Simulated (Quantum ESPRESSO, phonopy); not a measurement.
# TlCl: gap against volume, fitted and tested on a withheld row

The database entry behind the starting cell differs from later determinations by our own check (0.1 to 0.3 % short, probably kX units), so it need not match the best structure at ambient conditions.

System: TlCl, 1 Tl and 1 Cl in the cell, space group Pm-3m. From the study “TlCl (Pm-3m): a volume series of phonon spectra”.

Method: DFT PBE+D3(BJ), scalar-relativistic, plane waves, GBRV ultrasoft pseudopotentials (Quantum ESPRESSO 7.5). Settings shared by all rows: cutoff 40 Ry. Imaginary modes appear at V/V0 = 1.015, 1.03 and 1.05, so too few stable volumes remain for a free-energy fit. The printed pressures lie 0.80 GPa below −dE/dV of the same runs on average, in a series that spans 1.2 GPa: energy and stress disagree, as they do when the basis is incomplete, so the pressures are not converged, and volume, bulk modulus and expansion from the fit are rough. The supercell is 7.7 Å across at its narrowest and was not tested against a larger one: only its own wavevectors are exact, and acoustic branches between them, with the entropy at low temperature, can be off.

Computed values, one withheld:

```tsv
volume (Å³/atom)	gap (eV)
26.572	1.927
26.983	1.969
27.394	2.010
27.805	2.049
28.215	2.087
28.763	?
```

**Question.** What gap should the row at volume = 28.763 Å³/atom hold? Fit a suitable law to the other rows.

**Law.** While the same band edges bound the gap, it moves smoothly with the deformation; a parabola in u = ln(V/27.805) holds the slope and its change. In symbols, E_g = c0 + c1 u + c2 u², with gap in eV.

**Fit.** Least squares on 5 rows gives c0 = 2.04912, c1 = 2.61221 and c2 = -1.78065.

```tsv
volume (Å³/atom)	u	computed	fit	computed − fit
26.572	-0.045358	1.927	1.9270	0.0000
26.983	-0.030009	1.969	1.9691	-0.0001
27.394	-0.014892	2.010	2.0098	0.0002
27.805	0	2.049	2.0491	-0.0001
28.215	0.014638	2.087	2.0870	0.0000
```

The slope at u = 0 is 2.61 eV per unit of ln V, the volume deformation potential of the gap.

**Prediction.** At volume = 28.763 Å³/atom, u = 0.033874, so the law predicts 2.1356 eV. The computed value is 2.134 eV, 0.0016 below the prediction (0.1 % of it). The row lies beyond the fitted rows, so this is an extrapolation. The miss is 14 times the rms residual of the fit, 0.0001.

Wall times in the study that this comes from, which may hold more runs than are used here (PBE+D3(BJ), TlCl, cutoff 40 Ry), on shared hosts:

| program | run | atoms | k-mesh | supercell | hardware | runs | wall time |
| --- | --- | --- | --- | --- | --- | --- | --- |
| Quantum ESPRESSO's pw.x | SCF | 2 | 6×6×6 | – | 8 MPI ranks of AMD EPYC (Zen 3) | 1 | 7.7 s |
| Quantum ESPRESSO's pw.x | cell relaxation | 2 | 8×8×8 | – | 8 MPI ranks of AMD EPYC (Zen 3) | 1 | 82 s |
| Quantum ESPRESSO's pw.x | SCF | 2 | 8×8×8 | – | 8 MPI ranks of AMD EPYC (Zen 3) | 6 | 10 to 24 s each |
| Quantum ESPRESSO's d3hess.x | Hessian of the dispersion term | 2 | 8×8×8 | – | 1 thread of AMD EPYC (Zen 3) | 6 | 4.4 to 5.3 s each |
| Quantum ESPRESSO's ph.x | phonons by linear response | 2 | 8×8×8 | – | 8 MPI ranks of AMD EPYC (Zen 3) | 6 | 2.2 to 2.6 min each |
| Quantum ESPRESSO's pw.x | SCF | 16 in the unit cell | 3×3×3 | 2×2×2 | 4 MPI ranks of AMD EPYC (Zen 3) | 7 | 4.4 to 6.3 min each |

Each time is that of one step. Some steps read the files of earlier runs, which need not all be listed here.

[Logs are printed without paths, hosts, clocks, repeated set-up lines and the standing remarks that a program may print on its own settings, such as how far it seeks lower states.]

[Hosts, paths, dates, database ids (printed as entryN), source tags and the programs' standing remarks are cut or masked in the printed files.]

[A step with changed settings may run another functional than the one named; its input shows which.]
